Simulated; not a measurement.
**Meshes and cutoff for the phonons of YN (Fm-3m)**

Wanted: convergence of the phonons of YN (Fm-3m) against cost.

Method: DFT PBEsol, scalar-relativistic, plane waves, PAW.

**1. Set-up**

Symmetry: Fm-3m, No. 225, cubic system. Conventional cell: a = 4.856 Å, b = 4.856 Å, c = 4.856 Å, α = 90.00°, β = 90.00°, γ = 90.00°. Y has 6 N at 2.43 Å nearest. Nearest to N lie 6 Y at 2.43 Å. Farther neighbours and most contacts between anions are not listed.

**2. Tight relaxation**

Phonons need a cell at rest on their own settings, so the relaxation is repeated with tight tolerances on forces and stress on the k mesh and occupations of the first response run.

The input, input.yaml:

```yaml
crystal:
  lattice:
    - [0.0, 2.4281564098, 2.4281564098]
    - [2.4281564098, 0.0, 2.4281564098]
    - [2.4281564098, 2.4281564098, 0.0]
  atoms:
    - { symbol: "Y", position: [0.0, 0.0, 0.0] }
    - { symbol: "N", position: [0.5, 0.5, 0.5] }
kpoints:
  mp_grid: { grid: [12, 12, 12] }
hamiltonian:
  xc: pbesol
scf:
  occupations: { method: gaussian, width: 0.01 }
output:
  forces: true
  stress: true
  eigenvalues: true
relax:
  adjacent_minimum: "off"
  f_tol: 0.001
  max_steps: 60
  cell: { stress_tol: 0.01 }
```

The run is started by

```sh
dft run input.yaml --threads 4 --pin off --max-ram 7168MiB --backend cpu --events-out ev --progress --plain --runs-dir out
```

Numbers of over 12 decimals in the logs are rounded to 6 here.

Output:

```text
Engine: dft, aarch64-unknown-linux-gnu
Pseudopotentials: kind: paw
Pseudopotential: Y, paw, valence charge 11, recommended cutoff 420 eV (normal), Y.paw
Pseudopotential: N, paw, valence charge 5, recommended cutoff 420 eV (normal), N.paw
Functional definition: PBEsol
  exchange = pbesol_x
  correlation = pbesol_c
Crystal: 2 atoms, lattice volume = 28.633 Å³
[...]
--- Relaxed structure (1 steps of the walk, 1 accepted, 1 SCFs on fresh bases) ---
  F+E_penalty+E_count = -4177.24160594 eV   max|allowed force component| = 4.404e-29 eV/Å   (the final SCF, on the basis selected at the relaxed cell)
  cell:  # Å, volume = 28.6325 Å³
    - [0.0, 2.4281564098, 2.4281564098]
    - [2.4281564098, 0.0, 2.4281564098]
    - [2.4281564098, 2.4281564098, 0.0]
  atoms:
    - { symbol: Y, position: [0.0, 0.0, 0.0] }
    - { symbol: N, position: [0.500000, 0.500000, 0.500000] }
[key lines of the parts left out:]
SCF converged after 8 iterations
Free energy (F): -4177.241606 eV
Fermi energy:    12.139419 eV
P = ⅓ Tr σ = -0.0022 GPa (-0.022 kbar)
```

Elapsed: 1.2 s, on 4 threads of Arm Neoverse V1, shared host; peak memory 0.32 GiB.

Little changed from the start: no atom moved by 0.005 Å and no cell edge by 0.1 %.

This step gave:

* pressure: -0.002205 GPa
* volume per atom: 14.32 Å³
* gap on the k-mesh: 0.07552 eV
* direct gap on mesh: 0.4496 eV

The forces vanish by symmetry and the pressure is -0.002 GPa, within the tolerances set. The cell now holds 14.32 Å³/atom.

**3. The dispersion**

Stability and thermal properties need the whole zone. Linear response on a 4×4×4 q mesh gives force constants as far as a supercell of that size would.

input.yaml, the sections that differ from step 2:

```yaml
output:
  eigenvalues: true
phonons:
  method: dfpt
  qmesh: [4, 4, 4]
  temperatures: { t_max: 1000, t_step: 50 }
  qpath:
    path:
      - [[0.0, 0.0, 0.0], [0.5, 0.0, 0.5], [0.625, 0.25, 0.625]]
      - [[0.375, 0.375, 0.75], [0.0, 0.0, 0.0], [0.5, 0.5, 0.5], [0.5, 0.25, 0.75], [0.5, 0.0, 0.5]]
    npoints: 10
# crystal, kpoints, hamiltonian, scf: as in step 2
# relax: removed
```

Output:

```text
[...]
Crystal: 2 atoms, lattice volume = 28.633 Å³
Basis set: ecut = 420 eV, 537 PW (Γ), exchange–correlation on 48×48×48 points (8 copies of the dense FFT grid, shifted against one another)
Bands: 12, of which v1, the nominal top of the filled ones, is band 8 counted from 1 (7 counted from 0)
Symmetry: 48 space group operations
k-points: 72 of 1728
[...]
SCF iter   1: F=—  HF=-4177.255907 eV  |F-HF|=—  |Δ(HF+E_count)|=         —  Δρ=1.44e-2  dr2=6.92e-2  ethr=1.77e-3  ⟨swp⟩=6.0  Hψ=4648  notcnv=0
[...]
SCF iter   7: F=-4177.241606 eV  HF=-4177.241606 eV  |F-HF|=1.82e-12  |Δ(HF+E_count)|=  2.46e-11  Δρ=7.47e-8  dr2=4.27e-13  ethr=1.00e-12  ⟨swp⟩=5.2  Hψ=3356  notcnv=0
SCF 1 converged in 7 iterations: F = -4177.241606 eV  dr2 = 4.27e-13
[...]
SCF iter   8: F=-4177.241606 eV  HF=-4177.241606 eV  |F-HF|=0.00e0  |Δ(HF+E_count)|=  9.09e-13  Δρ=1.55e-9  dr2=7.29e-16  ethr=1.00e-12  ⟨swp⟩=1.0  Hψ=2016  notcnv=0
SCF 2 converged in 8 iterations: F = -4177.241606 eV  dr2 = 7.29e-16
k-points: 163 of 1728 (irreducible under 8 space group operations, time reversal used)
[...]
SCF iter   3: F=-4177.241606 eV  HF=-4177.241606 eV  |F-HF|=6.37e-12  |Δ(HF+E_count)|=  1.91e-11  Δρ=1.71e-7  dr2=8.04e-12  ethr=1.00e-12  ⟨swp⟩=1.0  Hψ=4739  notcnv=0
SCF 3 converged in 3 iterations: F = -4177.241606 eV  dr2 = 8.04e-12
NSCF: frozen V_eff on 150 k-points
DFPT response loops at Γ: preconditioner auto → none (the input reference at scf.mixing.eps_inf says where Resta's filter doesn't serve); β = 0.50; Broyden in place of MSR1
── the response to a field inside a basis, on 14×14×14 k-points: an SCF that follows is theirs, and a resumed run solves both again ──
Bands: 9, of which v1, the nominal top of the filled ones, is band 8 counted from 1 (7 counted from 0)
k-points: 280
[...]
Eigensolver: Dense (280 Hₖ)
SCF iter   1: F=—  HF=-4177.242707 eV  |F-HF|=—  |Δ(HF+E_count)|=         —  Δρ=2.51e-4  dr2=3.51e-6  ethr=1.00e-1
[...]
SCF iter   4: F=-4177.242710 eV  HF=-4177.242710 eV  |F-HF|=3.31e-9  |Δ(HF+E_count)|=   2.60e-7  Δρ=7.11e-6  dr2=4.23e-9  ethr=5.54e-9
SCF 1 converged in 4 iterations: F = -4177.242710 eV  dr2 = 4.23e-9
[...]
DFPT response loops at q = (0, 0, 0.25) (fractional): preconditioner auto → Resta (q_TF=auto, 2.476 Å⁻¹)  ε∞=28.2 (no band partly filled); β = 1.00, the filter's whole step (`scf.mixing.beta` (0.50) is not read by the response loops at its default; to damp them type it under 1.00, their step now; it binds the ground state too); Broyden in place of MSR1
[...]
SCF converged after 7 iterations
Free energy (F): -4177.241606 eV
[...]
Internal energy: -4177.241606 eV  (E = F + TS)
E sigma→0 (E₀):  -4177.241606 eV
Fermi energy:    12.139419 eV
[...]
--- Band table (eV; the first three rows and the last of 72) ---
  k-point 0: bands = [... 4 lower, -0.7896, 12.1017, 12.1017, 12.1017, 15.2296, 15.2296, 15.2296, 16.3730]
  k-point 1: bands = [... 4 lower, -0.6580, 11.6374, 11.8470, 11.8470, 15.2886, 15.4086, 15.4086, 16.7892]
  k-point 2: bands = [... 4 lower, -0.3078, 10.6564, 11.2820, 11.2820, 15.4312, 15.8938, 15.8938, 17.7483]
  k-point 71: bands = [... 4 lower, 0.1644, 9.8926, 10.5532, 10.5532, 16.1191, 16.1191, 19.6155, 20.2292]
--- Phonons (Γ-DFPT): 2 representative perturbations + reference (Σ response iterations 6) ---
  ASR residual: 2.210e-5 → 0.000e0 eV/Å²; symmetrization residual: 4.923e-7 eV/Å²
  ASR residual per site (eV/Å²): 1.66e-5 2.21e-5
  Γ frequencies (cm⁻¹): 0.00 0.00 0.00 168.16 168.16 168.16
  Unit cell's response to a homogeneous field: 3 representative field directions (Σ response iterations 12)
  ε∞ (high-frequency dielectric tensor):
       15.096325     0.000000    -0.000000
        0.000000    15.096325     0.000000
       -0.000000     0.000000    15.096325
  ε⁰ (static dielectric tensor): not given — the deck does not say what the cell's rigid motions are, and on a molecule in a box or a wire the rigid rotations would enter the sum over the modes at Γ. For a crystal or a slab, whose only rigid motions are the translations, set phonons.rigid_motions: translations.
  Born effective charges Z* (e; rows j = field, columns β = displacement):
    site 0:
         4.75965   -0.00000    0.00000
         0.00000    4.75965   -0.00000
        -0.00000    0.00000    4.75965
    site 1:
        -4.75965    0.00000   -0.00000
        -0.00000   -4.75965    0.00000
         0.00000   -0.00000   -4.75965
  Z* charge neutrality: 1.938e-3 e pre-enforcement
  solved inside a basis spanned on the 12×12×12 k-mesh, on 14×14×14 k-points transformed towards the longest dipole: ε∞ is read to err by 5.3e-2, Z* by 1.9e-2 e; Z* is corrected for what the basis lacks
  optical modes at Γ without the LO–TO term, one row a degenerate level:
      ω (cm⁻¹)  modes    IR ((D/Å)²/amu)
        168.16      3           129.5766
  optical modes at Γ + LO–TO along q̂ = [1.0000, 0.0000, 0.0000]:
      ω (cm⁻¹)  modes    IR ((D/Å)²/amu)
        168.16      2            86.3844
        491.33      1            43.1922
  optical modes at Γ + LO–TO along q̂ = [0.0000, 1.0000, 0.0000]:
      ω (cm⁻¹)  modes    IR ((D/Å)²/amu)
        168.16      2            86.3844
        491.33      1            43.1922
  optical modes at Γ + LO–TO along q̂ = [0.0000, 0.0000, 1.0000]:
      ω (cm⁻¹)  modes    IR ((D/Å)²/amu)
        168.16      2            86.3844
        491.33      1            43.1922
--- Phonons (arbitrary-q DFPT): 8 irreducible q on the 4×4×4 mesh ---
  q = [0.0000, 0.0000, 0.0000] (star 1, of the zone-centre solve; hermiticity 7.82e-7, symmetrization 3.27e-13): -0.00 0.00 0.00 168.16 168.16 168.16
  q = [0.0000, 0.0000, 0.2500] (star 8, 2 solved perturbations on 936 of 1728 k-point pairs; hermiticity 1.14e-7, symmetrization 3.71e-14): 106.56 106.56 208.18 317.88 317.88 553.06
[...]
q = [0.0000, 0.2500, 0.2500] (star 6, 4 solved perturbations in 1608 linear systems a pass and spin channel, the states on 510 of 1728 k-point pairs; hermiticity 3.75e-8, symmetrization 1.63e-14): 125.72 125.72 195.64 270.47 270.47 526.39
[...]
sum rule: each row above includes the acoustic sum rule's correction from the zone centre's row sums; it moved no ω² by more than (0.65 cm⁻¹)²
  mesh force constants: q→R imaginary residual 1.68e-18; ASR residual 2.210e-5 → 0.000e0 eV/Å²; symmetrization residual 8.882e-15 eV/Å²
  interpolated dispersion: 63 rows × 6 modes
  density of states and harmonic sums: on the 24×24×24 q-mesh, interpolated from the force constants of a 4×4×4 supercell (with the dipole–dipole term)
  largest difference from the sums on the solved wave vectors: F 7.41e-3 eV, S 1.15e-5 and C_V 3.97e-6 eV/K
  zero-point energy: 0.108687 eV/cell   skipped modes (ω ≤ 0): 3   left out of the sums: 3.62e-5 of the cell's modes: C_V's classical limit lies that fraction below 3 k_B per atom; for a crystal, a wire or a layer, F and S can be off by more, and a phonons.interpolated_qmesh denser along its periods is the remedy for the sampling
```

Run time: 1.9 min. Hardware: 4 threads; peak memory 1.7 GiB.

This step gave:

```yaml
sum_rule_residual_before_enforcement: 2.21e-5 eV/Å²
lowest_frequency_on_the_path: 0 cm⁻¹
point_group: m-3m
highest_frequency_on_the_path_or_at_a_solved_wavevector: 563.6 cm⁻¹
mean_frequency: 292.2 cm⁻¹
debye_temperature_second_moment: 594 K
logarithmic_mean_frequency: 262.1 cm⁻¹
highest_optical_mode_at_the_zone_centre_no_lo_to_term: 168.2 cm⁻¹
lowest_optical_zone_centre_mode: 168.2 cm⁻¹
lowest_mode_on_the_q_mesh_acoustic_modes_at_gamma_apart: 106.6 cm⁻¹
zero_point_energy_per_atom: 54.34 meV
heat_capacity_at_300_k: 20.86 J/(mol atoms K)
vibrational_entropy_at_300_k: 21.47 J/(mol atoms K)
```

Frequencies (cm⁻¹) solved at each irreducible wavevector; negative means imaginary. Frequencies by wavevector, by row:

| q in reciprocal lattice units | star | mode 1 | mode 2 | mode 3 | mode 4 | mode 5 | mode 6 |
| --- | --- | --- | --- | --- | --- | --- | --- |
| 0 0 0 | 1 | 0 | 0 | 0 | 168.2 | 168.2 | 168.2 |
| 0 0 0.25 | 8 | 106.6 | 106.6 | 208.2 | 317.9 | 317.9 | 553.1 |
| 0 0 -0.5 | 4 | 141.3 | 141.3 | 307.2 | 381.2 | 381.2 | 557.1 |
| 0 0.25 0.25 | 6 | 125.7 | 125.7 | 195.6 | 270.5 | 270.5 | 526.4 |
| 0 0.25 -0.5 | 24 | 157.1 | 181.9 | 254.3 | 344.2 | 395.3 | 493.2 |
| 0 0.25 -0.25 | 12 | 139.1 | 176.8 | 253.9 | 360.9 | 380.8 | 531.5 |
| 0 -0.5 -0.5 | 3 | 148.9 | 148.9 | 233.6 | 253.9 | 253.9 | 442.2 |
| 0.25 -0.5 -0.25 | 6 | 207 | 209.7 | 209.7 | 396.7 | 396.7 | 435.8 |

Interpolated from a 4×4×4 q mesh, with the LO-TO term (at Γ the limit along the path; where Γ stands inside the path, tables give the limit on arrival). Phonon branches along the path, in cm⁻¹:

| point | branch 1 | branch 2 | branch 3 | branch 4 | branch 5 | branch 6 |
| --- | --- | --- | --- | --- | --- | --- |
| Γ | 0 | 0 | 0 | 168 | 168 | 491 |
| halfway | 126 | 126 | 196 | 270 | 270 | 526 |
| X | 149 | 149 | 234 | 254 | 254 | 442 |
| halfway | 158 | 184 | 230 | 283 | 325 | 437 |
| U | 163 | 220 | 228 | 340 | 421 | 441 |
| jump to K | 163 | 220 | 228 | 340 | 421 | 441 |
| halfway | 116 | 145 | 222 | 324 | 353 | 543 |
| Γ | 0 | 0 | 0 | 168 | 168 | 491 |
| halfway | 107 | 107 | 208 | 318 | 318 | 553 |
| L | 141 | 141 | 307 | 381 | 381 | 557 |
| halfway | 159 | 179 | 274 | 380 | 393 | 520 |
| W | 207 | 210 | 210 | 397 | 397 | 436 |
| halfway | 179 | 187 | 227 | 322 | 356 | 432 |
| X | 149 | 149 | 234 | 254 | 254 | 442 |

The phonon branches as a text plot (rows in cm⁻¹):

```
    552 |                       **          *********
    528 |   ****             ***  **      **         **
    505 | **    *           *       **  **             *
    481 |*       *         *          **                *
    458 |         ***
    434 |            ******                              *** ****
    411 |                ***                               **
    387 |                   ***                 ************ *
    364 |               *  * ****             **            *
    341 |                **    *             *               *
    317 |              **       **          *    **           *
    294 |              *         *         *   **  ***        *
    270 |    *******  *           **          *       **       **
    247 |   *       **     *****          *  *          *       *
    223 |       ***********     *   *                    * ******
    200 |  *   *        *  **    *       *  *          *******
    176 |**  **        *     ***     ****  *         ****    **
    153 |        ************** * **             ******        **
    129 |   *  **              * *        *  ****
    106 |  * **                 *****       *
     82 |   *                     ***    ***
     59 | **                        **  **
     35 | *                          *  *
     12 |*                            **
         Γ           X  U|K            Γ         L        W     X
```

Symmetry leaves 8 wavevectors to solve. The lowest mode among them, the acoustic zeros apart, lies at q = (0, 0, 0.25) and is real, 107 cm⁻¹.

(Continued in part 2 of 4.)

[Logs are printed without paths, hosts, clocks, repeated set-up lines and the standing remarks that a program may print on its own settings, such as how far it seeks lower states.]

[Hosts, paths, dates, database ids (printed as entryN), source tags and the programs' standing remarks are cut or masked in the printed files.]
